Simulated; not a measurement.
# Sb_Si in SiO2 (P3_121), charge −1

How does the lattice of SiO2 (P3_121) respond to Sb_Si at charge −1, and which states lie at the filling edge? The model is a cell of 72 host atoms with 1 Si taken out and 1 Sb put in.

Calculated with an electronic-structure code; plane-wave PAW DFT, r2SCAN; relaxation and single points of a defect supercell at fixed charge in a uniform background.

## Step 1: The structure

The cell holds 72 atoms: 23 Si, 48 O and 1 Sb. Cell: a = 9.842 Å, b = 9.842 Å, c = 10.833 Å, α = 90.0°, β = 90.0°, γ = 120.0°. It derives from SiO2 (space group P3_121). Nearest the centre at fractional (0.266, 0.266, 0.500): Sb10 at 0.00 Å, O9 at 1.61 Å, O14 at 1.61 Å, O16 at 1.62 Å, O4 at 1.62 Å, Si30 at 3.06 Å, Si38 at 3.06 Å, Si12 at 3.06 Å. The cell carries charge −1.

Known beforehand: the electronic dielectric constant, (2.49, 2.49, 2.52), and the static one, (4.64, 4.64, 4.86), computed on the host (DFPT, PBEsol, on the r2SCAN cell), and a cell off the functional's own equilibrium shifts the ionic part.

The cell's shortest repeat is 9.8 Å.

## Step 2: Relaxation, r2SCAN

Each atom starts 0.05 Å or so off its site in a random direction: a symmetric start keeps its symmetry, and would miss off-centre moves and Jahn–Teller distortions. Forces are taken at one point at (¼, ¼, ¼). The cell holds 1 electron more than the neutral one, with a uniform background that keeps it neutral on the whole.

Contents of qm1.relax/input.yaml:

```yaml
crystal:
  lattice:
    - [9.84220413, 0.0, 0.0]
    - [-4.92110207, 8.52359881, 0.0]
    - [0.0, 0.0, 10.83306953]
  atoms:
    - { symbol: Si, position: [0.26551436, 0.26551436, 0.0] }
    - { symbol: Si, position: [0.0, 0.23448564, 0.33333333] }
    - { symbol: Si, position: [0.23448564, 0.0, 0.16666667] }
    - { symbol: O, position: [0.13451903, 0.2066065, 0.39229212] }
    - { symbol: O, position: [0.2933935, 0.42791253, 0.05895878] }
    - { symbol: O, position: [0.07208747, 0.36548097, 0.22562545] }
    - { symbol: O, position: [0.2066065, 0.13451903, 0.10770788] }
    - { symbol: O, position: [0.36548097, 0.07208747, 0.27437455] }
    - { symbol: O, position: [0.42791253, 0.2933935, 0.44104122] }
    - { symbol: Sb, position: [0.26551436, 0.26551436, 0.5] }
    - { symbol: Si, position: [0.0, 0.23448564, 0.83333333] }
    - { symbol: Si, position: [0.23448564, 0.0, 0.66666667] }
    - { symbol: O, position: [0.13451903, 0.2066065, 0.89229212] }
    - { symbol: O, position: [0.2933935, 0.42791253, 0.55895878] }
    - { symbol: O, position: [0.07208747, 0.36548097, 0.72562545] }
    - { symbol: O, position: [0.2066065, 0.13451903, 0.60770788] }
    - { symbol: O, position: [0.36548097, 0.07208747, 0.77437455] }
    - { symbol: O, position: [0.42791253, 0.2933935, 0.94104122] }
    - { symbol: Si, position: [0.26551436, 0.76551436, 0.0] }
    - { symbol: Si, position: [0.0, 0.73448564, 0.33333333] }
    - { symbol: Si, position: [0.23448564, 0.5, 0.16666667] }
    - { symbol: O, position: [0.13451903, 0.7066065, 0.39229212] }
    - { symbol: O, position: [0.2933935, 0.92791253, 0.05895878] }
    - { symbol: O, position: [0.07208747, 0.86548097, 0.22562545] }
    - { symbol: O, position: [0.2066065, 0.63451903, 0.10770788] }
    - { symbol: O, position: [0.36548097, 0.57208747, 0.27437455] }
    - { symbol: O, position: [0.42791253, 0.7933935, 0.44104122] }
    - { symbol: Si, position: [0.26551436, 0.76551436, 0.5] }
    - { symbol: Si, position: [0.0, 0.73448564, 0.83333333] }
    - { symbol: Si, position: [0.23448564, 0.5, 0.66666667] }
    - { symbol: O, position: [0.13451903, 0.7066065, 0.89229212] }
    - { symbol: O, position: [0.2933935, 0.92791253, 0.55895878] }
    - { symbol: O, position: [0.07208747, 0.86548097, 0.72562545] }
    - { symbol: O, position: [0.2066065, 0.63451903, 0.60770788] }
    - { symbol: O, position: [0.36548097, 0.57208747, 0.77437455] }
    - { symbol: O, position: [0.42791253, 0.7933935, 0.94104122] }
    - { symbol: Si, position: [0.76551436, 0.26551436, 0.0] }
    - { symbol: Si, position: [0.5, 0.23448564, 0.33333333] }
    - { symbol: Si, position: [0.73448564, 0.0, 0.16666667] }
    - { symbol: O, position: [0.63451903, 0.2066065, 0.39229212] }
    - { symbol: O, position: [0.7933935, 0.42791253, 0.05895878] }
    - { symbol: O, position: [0.57208747, 0.36548097, 0.22562545] }
    - { symbol: O, position: [0.7066065, 0.13451903, 0.10770788] }
    - { symbol: O, position: [0.86548097, 0.07208747, 0.27437455] }
    - { symbol: O, position: [0.92791253, 0.2933935, 0.44104122] }
    - { symbol: Si, position: [0.76551436, 0.26551436, 0.5] }
    - { symbol: Si, position: [0.5, 0.23448564, 0.83333333] }
    - { symbol: Si, position: [0.73448564, 0.0, 0.66666667] }
    - { symbol: O, position: [0.63451903, 0.2066065, 0.89229212] }
    - { symbol: O, position: [0.7933935, 0.42791253, 0.55895878] }
    - { symbol: O, position: [0.57208747, 0.36548097, 0.72562545] }
    - { symbol: O, position: [0.7066065, 0.13451903, 0.60770788] }
    - { symbol: O, position: [0.86548097, 0.07208747, 0.77437455] }
    - { symbol: O, position: [0.92791253, 0.2933935, 0.94104122] }
    - { symbol: Si, position: [0.76551436, 0.76551436, 0.0] }
    - { symbol: Si, position: [0.5, 0.73448564, 0.33333333] }
    - { symbol: Si, position: [0.73448564, 0.5, 0.16666667] }
    - { symbol: O, position: [0.63451903, 0.7066065, 0.39229212] }
    - { symbol: O, position: [0.7933935, 0.92791253, 0.05895878] }
    - { symbol: O, position: [0.57208747, 0.86548097, 0.22562545] }
    - { symbol: O, position: [0.7066065, 0.63451903, 0.10770788] }
    - { symbol: O, position: [0.86548097, 0.57208747, 0.27437455] }
    - { symbol: O, position: [0.92791253, 0.7933935, 0.44104122] }
    - { symbol: Si, position: [0.76551436, 0.76551436, 0.5] }
    - { symbol: Si, position: [0.5, 0.73448564, 0.83333333] }
    - { symbol: Si, position: [0.73448564, 0.5, 0.66666667] }
    - { symbol: O, position: [0.63451903, 0.7066065, 0.89229212] }
    - { symbol: O, position: [0.7933935, 0.92791253, 0.55895878] }
    - { symbol: O, position: [0.57208747, 0.86548097, 0.72562545] }
    - { symbol: O, position: [0.7066065, 0.63451903, 0.60770788] }
    - { symbol: O, position: [0.86548097, 0.57208747, 0.77437455] }
    - { symbol: O, position: [0.92791253, 0.7933935, 0.94104122] }
  host:
    repeats: [2, 2, 2]
    atoms:
      - { symbol: Si, position: [0.53102872, 0.53102872, 0.0] }
      - { symbol: Si, position: [0.0, 0.46897128, 0.66666667] }
      # ... 7 more atoms of the perfect host
total_charge: -1
basis:
  ecutwfc: 500
  xc_grid: 2
hamiltonian:
  xc: r2scan
  pseudopotentials: { kind: paw, paw: { folder: soft_1 } }
kpoints:
  mp_grid: { grid: [1, 1, 1], shift: [0.25, 0.25, 0.25] }
scf:
  occupations: { method: fixed }
  max_iter: 100
output:
  forces: true
  charged_corrections:
    epsilon: [2.49, 2.49, 2.52]
    static_epsilon: [4.64, 4.64, 4.86]
    defect_position: [0.265514, 0.265514, 0.5]
relax:
  f_tol: 0.02
  max_steps: 80
  random_displacement: { amplitude: 0.05, seed: 493 }
checkpoint:
  write: "../qm1.relax.run"
  compress: false
  write_wavefunctions: true
  write_every: 100000
```

The run is started by

```console
$ dft run input.yaml --threads 4 --pin off --max-ram 15073MiB --backend cpu --events-out ev --progress --plain --runs-dir out
```

Numbers of over 12 decimals in the logs are rounded to 6 here.

The log of the run:

```text
[... repeated set-up lines and file paths are left out, and long positions are rounded to six places ...]
Engine: dft, aarch64-unknown-linux-gnu
Pseudopotentials: kind: paw
Pseudopotential: Si, paw, valence charge 4, recommended cutoff 500 eV (meta_gga), soft_1/Si.paw
Pseudopotential: O, paw, valence charge 6, recommended cutoff 500 eV (meta_gga), soft_1/O.paw
Pseudopotential: Sb, paw, valence charge 15, recommended cutoff 500 eV (meta_gga), soft_1/Sb.paw
Functional definition: r2SCAN
  parameter k0 = 0.174
  parameter k1 = 0.065
  parameter a1 = 4.9479
  exchange = r2scan_x(k0 = k0, k1 = k1, a1 = a1)
  correlation = r2scan_c
Crystal: 72 atoms, lattice volume = 908.797 Å³
Basis set: ecut = 500 eV, 23025 PW (Γ), exchange–correlation on 144×144×160 points (8 copies of the dense FFT grid, shifted against one another)
Bands: 270, of which v1, the nominal top of the filled ones, is band 198 counted from 1 (197 counted from 0)
Symmetry: 1 space group operations
k-points: 1
Non-local potential: Si, projectors of the file, l = 0: 2, l = 1: 2, l = 2: 1
Non-local potential: O, projectors of the file, l = 0: 2, l = 1: 2, l = 2: 1
Non-local potential: Sb, projectors of the file, l = 0: 2, l = 1: 2, l = 2: 2, l = 3: 1
PAW form: soft (Blöchl's): semilocal exchange-correlation on the pseudo side does not see the compensation charge
PAW frozen core: Si, regenerated for the run's functional (the file was generated under x = pbe(κ = 0.804, μ = 0.219515), c = pbe(β = 0.066725))
PAW frozen core: O, regenerated for the run's functional (the file was generated under x = pbe(κ = 0.804, μ = 0.219515), c = pbe(β = 0.066725))
PAW frozen core: Sb, regenerated for the run's functional (the file was generated under x = pbe(κ = 0.804, μ = 0.219515), c = pbe(β = 0.066725))
PAW one-centre angular grid: Si, 302 points (default); XC on 160 Gauss nodes
PAW one-centre angular grid: O, 302 points (default); XC on 160 Gauss nodes
PAW one-centre angular grid: Sb, 590 points (default); XC on 160 Gauss nodes
Initial density: superposition of atomic densities (chi_scale 0.1, normalization cell, long waves kept (reshape's long-wave potential 0.36 eV rms))
Initial wavefunctions: pseudopotential atomic-orbital guess
Functional: x = r2scan, c = r2scan; τ floored in thin density (d = 2e-4 eV/Å³)
SCF iter   1: F=—  HF=-48581.751973 eV  |F-HF|=—  |Δ(HF+E_count)|=         —  Δρ=1.28e-1  dr2=1.40e2  dr2_τ=1.68e1  ethr=3.10e-3  ⟨swp⟩=5.0  Hψ=1073  notcnv=0  defer=69
preconditioner: auto → Resta (q_TF=auto, 2.376 Å⁻¹)  ε∞=2.9  [insulator: Δε(μ)=1.897 eV  Ē_g=15.207 eV  n_scr=212 (ndim 8)  ℏωp=21.0 eV  f_vac=0.005  ε∞_Penn≈2.9]
SCF iter   2: F=—  HF=-48550.146464 eV  |F-HF|=—  |Δ(HF+E_count)|=    3.16e1  Δρ=4.30e-2  dr2=8.98e0  dr2_τ=2.59e0  ethr=3.10e-3  ⟨swp⟩=3.0  Hψ=631  notcnv=0  defer=68
SCF iter   3: F=—  HF=-48552.899972 eV  |F-HF|=—  |Δ(HF+E_count)|=    2.75e0  Δρ=2.11e-2  dr2=2.14e0  dr2_τ=1.57e-1  ethr=2.27e-3  ⟨swp⟩=2.0  Hψ=208  notcnv=0  defer=70
SCF iter   4: F=—  HF=-48553.336499 eV  |F-HF|=—  |Δ(HF+E_count)|=   4.37e-1  Δρ=2.08e-3  dr2=4.35e-2  dr2_τ=4.16e-3  ethr=5.41e-4  ⟨swp⟩=3.0  Hψ=353  notcnv=0  defer=70
SCF iter   5: F=—  HF=-48553.342731 eV  |F-HF|=—  |Δ(HF+E_count)|=   6.23e-3  Δρ=9.14e-4  dr2=9.03e-3  dr2_τ=7.38e-4  ethr=1.10e-5  ⟨swp⟩=3.0  Hψ=406  notcnv=0  defer=70
SCF iter   6: F=—  HF=-48553.345502 eV  |F-HF|=—  |Δ(HF+E_count)|=   2.77e-3  Δρ=4.60e-4  dr2=1.36e-3  dr2_τ=1.68e-4  ethr=2.28e-6  ⟨swp⟩=2.0  Hψ=425  notcnv=0  defer=70
SCF iter   7: F=—  HF=-48553.345724 eV  |F-HF|=—  |Δ(HF+E_count)|=   2.23e-4  Δρ=1.07e-4  dr2=9.96e-5  dr2_τ=1.18e-5  ethr=3.43e-7  ⟨swp⟩=2.0  Hψ=401  notcnv=0  defer=70
SCF iter   8: F=—  HF=-48553.345790 eV  |F-HF|=—  |Δ(HF+E_count)|=   6.56e-5  Δρ=3.64e-5  dr2=1.38e-5  dr2_τ=8.25e-7  ethr=2.53e-9  ⟨swp⟩=5.0  Hψ=1001  notcnv=0
SCF iter   9: F=-48553.345795 eV  HF=-48553.345796 eV  |F-HF|=1.19e-6  |Δ(HF+E_count)|=   5.96e-6  Δρ=1.84e-5  dr2=2.60e-6  dr2_τ=2.66e-7  ethr=2.53e-9  ⟨swp⟩=4.0  Hψ=863  notcnv=0
SCF 1 converged in 9 iterations: F = -48553.345795 eV  dr2 = 2.60e-6
  greatest PAW one-centre occupation: 0.998 electrons in one spin orbital (limit 2), on the Sb atom at site 9 (counted from 0), in its partial waves of l = 2
relax step   1: F+E_penalty+E_count = -48553.34579461 eV  Δ(F+E_penalty+E_count) = +0.000e0 eV  max|allowed force component| = 1.607e1 eV/Å  Δτ_max = 0.0000 Å  (9 SCF iters, dr2 threshold 1.00e-5 eV, accepted)
[... the SCF cycles and remarks between the steps are left out from here to the last step ...]
relax step   2: F+E_penalty+E_count = -48563.55803298 eV  Δ(F+E_penalty+E_count) = -1.021e1 eV  max|allowed force component| = 6.201e0 eV/Å  Δτ_max = 0.1964 Å  (7 SCF iters, dr2 threshold 1.00e-4 eV, accepted)
relax step   3: F+E_penalty+E_count = -48567.86613608 eV  Δ(F+E_penalty+E_count) = -4.308e0 eV  max|allowed force component| = 2.358e0 eV/Å  Δτ_max = 0.1949 Å  (7 SCF iters, dr2 threshold 1.00e-4 eV, accepted)
relax step   4: F+E_penalty+E_count = -48568.85191753 eV  Δ(F+E_penalty+E_count) = -9.858e-1 eV  max|allowed force component| = 7.172e-1 eV/Å  Δτ_max = 0.1970 Å  (7 SCF iters, dr2 threshold 1.00e-4 eV, accepted)
relax step   5: F+E_penalty+E_count = -48569.05062407 eV  Δ(F+E_penalty+E_count) = -1.987e-1 eV  max|allowed force component| = 5.553e-1 eV/Å  Δτ_max = 0.0690 Å  (6 SCF iters, dr2 threshold 4.76e-5 eV, accepted)
relax step   6: F+E_penalty+E_count = -48569.44588740 eV  Δ(F+E_penalty+E_count) = -3.953e-1 eV  max|allowed force component| = 4.632e-1 eV/Å  Δτ_max = 0.2000 Å  (7 SCF iters, dr2 threshold 2.85e-5 eV, accepted)
relax step   7: F+E_penalty+E_count = -48569.63311459 eV  Δ(F+E_penalty+E_count) = -1.872e-1 eV  max|allowed force component| = 4.282e-1 eV/Å  Δτ_max = 0.1914 Å  (7 SCF iters, dr2 threshold 1.00e-4 eV, accepted)
relax step   8: F+E_penalty+E_count = -48569.80629483 eV  Δ(F+E_penalty+E_count) = -1.732e-1 eV  max|allowed force component| = 5.352e-1 eV/Å  Δτ_max = 0.2000 Å  (6 SCF iters, dr2 threshold 1.00e-4 eV, accepted)
relax step   9: F+E_penalty+E_count = -48569.93138406 eV  Δ(F+E_penalty+E_count) = -1.251e-1 eV  max|allowed force component| = 3.317e-1 eV/Å  Δτ_max = 0.2000 Å  (6 SCF iters, dr2 threshold 1.00e-4 eV, accepted)
relax step  10: F+E_penalty+E_count = -48569.99808665 eV  Δ(F+E_penalty+E_count) = -6.670e-2 eV  max|allowed force component| = 1.329e-1 eV/Å  Δτ_max = 0.2000 Å  (7 SCF iters, dr2 threshold 4.23e-5 eV, accepted)
relax step  11: F+E_penalty+E_count = -48570.01817063 eV  Δ(F+E_penalty+E_count) = -2.008e-2 eV  max|allowed force component| = 4.533e-1 eV/Å  Δτ_max = 0.1945 Å  (7 SCF iters, dr2 threshold 2.84e-6 eV, accepted)
relax step  12: F+E_penalty+E_count = -48570.03441993 eV  Δ(F+E_penalty+E_count) = -1.625e-2 eV  max|allowed force component| = 2.570e-1 eV/Å  Δτ_max = 0.0358 Å  (5 SCF iters, dr2 threshold 3.30e-5 eV, accepted)
relax step  13: F+E_penalty+E_count = -48569.97657742 eV  Δ(F+E_penalty+E_count) = +5.784e-2 eV  max|allowed force component| = 6.743e-1 eV/Å  Δτ_max = 0.1496 Å  (7 SCF iters, dr2 threshold 2.12e-5 eV, rejected (line search))
relax step  14: F+E_penalty+E_count = -48570.05329604 eV  Δ(F+E_penalty+E_count) = -1.888e-2 eV  max|allowed force component| = 1.480e-1 eV/Å  Δτ_max = 0.0723 Å  (9 SCF iters, accepted)
relax step  15: F+E_penalty+E_count = -48570.07216032 eV  Δ(F+E_penalty+E_count) = -1.886e-2 eV  max|allowed force component| = 9.584e-2 eV/Å  Δτ_max = 0.1000 Å  (7 SCF iters, dr2 threshold 7.04e-6 eV, accepted)
relax step  16: F+E_penalty+E_count = -48570.07742350 eV  Δ(F+E_penalty+E_count) = -5.263e-3 eV  max|allowed force component| = 1.080e-1 eV/Å  Δτ_max = 0.1084 Å  (7 SCF iters, dr2 threshold 3.05e-6 eV, accepted)
relax step  17: F+E_penalty+E_count = -48570.08056777 eV  Δ(F+E_penalty+E_count) = -3.144e-3 eV  max|allowed force component| = 6.570e-2 eV/Å  Δτ_max = 0.0211 Å  (6 SCF iters, dr2 threshold 4.89e-6 eV, accepted)
relax step  18: F+E_penalty+E_count = -48570.08245670 eV  Δ(F+E_penalty+E_count) = -1.889e-3 eV  max|allowed force component| = 1.314e-1 eV/Å  Δτ_max = 0.0662 Å  (7 SCF iters, dr2 threshold 1.60e-6 eV, accepted)
relax step  19: F+E_penalty+E_count = -48570.08596016 eV  Δ(F+E_penalty+E_count) = -3.503e-3 eV  max|allowed force component| = 5.907e-2 eV/Å  Δτ_max = 0.0264 Å  (6 SCF iters, dr2 threshold 6.39e-6 eV, accepted)
relax step  20: F+E_penalty+E_count = -48570.08641240 eV  Δ(F+E_penalty+E_count) = -4.522e-4 eV  max|allowed force component| = 1.561e-2 eV/Å  Δτ_max = 0.0124 Å  (6 SCF iters, dr2 threshold 7.05e-7 eV, accepted)
iter 1 solved again at ethr=3.16e-11 eV; its pass at ethr=3.10e-3 eV (dr2=1.25e-7 eV) is discarded
SCF iter   1: F=—  HF=-48570.086412 eV  |F-HF|=—  |Δ(HF+E_count)|=         —  Δρ=3.78e-6  dr2=1.25e-7  dr2_τ=8.48e-9  ethr=3.16e-11  ⟨swp⟩=1.0  Hψ=614  notcnv=0  defer=65
SCF iter   2: F=-48570.086412 eV  HF=-48570.086412 eV  |F-HF|=2.84e-8  |Δ(HF+E_count)|=   3.18e-8  Δρ=1.80e-6  dr2=3.18e-8  dr2_τ=2.36e-9  ethr=2.53e-11  ⟨swp⟩=3.0  Hψ=926  notcnv=0
SCF 21 converged in 2 iterations: F = -48570.086412 eV  dr2 = 3.18e-8
relax step  21: F+E_penalty+E_count = -48570.08641244 eV  Δ(F+E_penalty+E_count) = -3.615e-8 eV  max|allowed force component| = 1.559e-2 eV/Å  Δτ_max = 0.0000 Å  (2 SCF iters, accepted)
NSCF: frozen V_eff on 1 k-points
the band table was solved once a step of the walk had ended and its energy, with any forces and stress, was formed, with the checks that follow a solve (1455 applications of the Hamiltonian). They found nothing against the state; [...]
iter 1 solved again at ethr=8.04e-12 eV; its pass at ethr=3.10e-3 eV (dr2=3.19e-8 eV) is discarded
SCF iter   1: F=—  HF=-48570.086412 eV  |F-HF|=—  |Δ(HF+E_count)|=         —  Δρ=1.81e-6  dr2=3.18e-8  dr2_τ=2.36e-9  ethr=8.04e-12  ⟨swp⟩=1.0  Hψ=751  notcnv=0
SCF iter   2: F=-48570.086412 eV  HF=-48570.086412 eV  |F-HF|=1.22e-8  |Δ(HF+E_count)|=   1.92e-8  Δρ=1.14e-6  dr2=1.37e-8  dr2_τ=5.05e-10  ethr=8.04e-12  ⟨swp⟩=4.0  Hψ=622  notcnv=0
SCF 22 converged in 2 iterations: F = -48570.086412 eV  dr2 = 1.37e-8
NSCF: frozen V_eff on 1 k-points
the band table was solved once a step of the walk had ended and its energy, with any forces and stress, was formed, with the checks that follow a solve (941 applications of the Hamiltonian). They found nothing against the state; [...]
SCF converged after 2 iterations
Free energy (F): -48570.086412 eV
Harris-Foulkes:  -48570.086412 eV  (|F-HF|=1.22e-8)
Internal energy: -48570.086412 eV  (E = F + TS)
E sigma→0 (E₀):  -48570.086412 eV
Fermi energy:    4.911585 eV
--- Per-component energies (eV) ---
  E_band       = -2057.939432
  E_kinetic    = 9534.020154
  E_local      = -25162.435805  (includes V_loc(G=0)·N_el)
  E_nonlocal   = 3364.611404
  E_hartree    = 9364.188494
  E_xc         = -4770.643231
  E_vxc        = -6281.750130  (∫ρ·V_xc dr)
  E_paw        = -24450.882646  (= ΣΔE_a)
  E_vpaw       = -2633.225117  (= ΣTr[D̂ρ^β])
  E_aug_tail   = 0.013559  (compensation charges beyond the density's cutoff)
  E_vtau       = 392.449589  (kinetic-family band-sum trace: ∫τ·v_τ [+ j·A + Jᵃ·Aᵃ] dr)
  E_ewald      = -16446.173264
  E_core_change = -2.785078  (= ΣΔE_core)
  E_smearing   = -0.000000  (= −TS)
  E_closure    = -0.000000  (closes the sum)
  E_deformation_potential = -12.072749  (in the stress; not in F)
  Σ components = -48570.086412   (vs F -48570.086412, Δ=0.00e0)
--- Forces (eV/Å), atoms counted from 1 ---
  atom   1  Si    -0.00081650     0.00029711     0.00341911
  atom   2  Si     0.01073389    -0.01020056    -0.00037850
  [... 1 atom left out ...]
  atom   4  O     -0.00280109    -0.00168836    -0.00456841
  [... 4 atoms left out ...]
  atom   9  O      0.00008819    -0.00852198     0.00090498
  atom  10  Sb    -0.01341684     0.01558956     0.00054113
  [... 1 atom left out ...]
  atom  12  Si    -0.00213376     0.00342985    -0.00302540
  [... 1 atom left out ...]
  atom  14  O     -0.00393435    -0.00442689     0.00241897
  [... 1 atom left out ...]
  atom  16  O      0.00471669    -0.00357572     0.00402467
  [... 13 atoms left out ...]
  atom  30  Si     0.01329090    -0.00796879    -0.00718549
  [... 1 atom left out ...]
  atom  32  O      0.00027190    -0.00190606    -0.00079309
  [... 5 atoms left out ...]
  atom  38  Si    -0.00059502     0.00187514     0.00796531
  [... 34 atoms left out ...]
  max |Σ_I F_I| component: 1.72e-3 eV/Å
--- Charged-cell corrections in eV (Makov–Payne, q = -1.000 e, ε = [4.640, 4.640, 4.860]) ---
  F (periodic)     = -48570.086412  (uncorrected; the corrections below are reported, never added to it)
  E_corr1          = +0.447975  (monopole, q²α_M/2ε̄L, of the cell on which ε is isotropic)
  F Makov-Payne    = -48569.638438  (F + E_corr1; no measured alignment; for a localised charge, not one spread in a band: unchecked)
  no potential alignment in this run, which stands beside a crystal: run the host's input off dft write-host-input, and read the two finished runs by dft place-levels (neither reads a slab, a wire or a sheet, whose cell leaves a vacuum)
--- Band table (eV) ---
  k-point 0: bands = ["-24.5077", "-24.4224", "-24.4107", "-24.2832", [... 262 left out ...] "15.0998", "15.1612", "15.2396", "15.2885"]
--- Relaxed structure (21 steps of the walk, 20 accepted, 0 SCFs on fresh bases) ---
  F+E_penalty+E_count = -48570.08641244 eV   max|allowed force component| = 1.559e-2 eV/Å
  atoms:
    - { symbol: Si, position: [0.266182, 0.268602, -0.003293] }
    - { symbol: Si, position: [0.003352, 0.218680, 0.319145] }
    [... 1 atom left out ...]
    - { symbol: O, position: [0.131616, 0.172411, 0.352195] }
    [... 4 atoms left out ...]
    - { symbol: O, position: [0.477904, 0.298465, 0.461118] }
    - { symbol: Sb, position: [0.292768, 0.323901, 0.488486] }
    [... 1 atom left out ...]
    - { symbol: Si, position: [0.228779, 0.004354, 0.657329] }
    [... 1 atom left out ...]
    - { symbol: O, position: [0.345451, 0.433365, 0.659915] }
    [... 1 atom left out ...]
    - { symbol: O, position: [0.198580, 0.128119, 0.587450] }
    [... 13 atoms left out ...]
    - { symbol: Si, position: [0.235957, 0.501929, 0.698053] }
    [... 1 atom left out ...]
    - { symbol: O, position: [0.285102, 0.909281, 0.567672] }
    [... 5 atoms left out ...]
    - { symbol: Si, position: [0.522026, 0.238180, 0.338758] }
    [... 34 atoms left out ...]
```

Run time: 6.1 min. Hardware: 4 threads of Arm Neoverse V1, shared host; peak memory 2.2 GiB; 24 min of CPU time.

[end of part 1 of 2]

[Logs are printed without paths, hosts, clocks, repeated set-up lines and the standing remarks that a program may print on its own settings, such as how far it seeks lower states.]

[Hosts, paths, dates, database ids (printed as entryN), source tags and the programs' standing remarks are cut or masked in the printed files.]

[A defect's name tells the site on which it was built; relaxed atoms can leave that site.]

[For some hosts the program warned that the k-mesh of the response run may be too coarse for force constants and the static dielectric constant; such warnings are not shown here.]
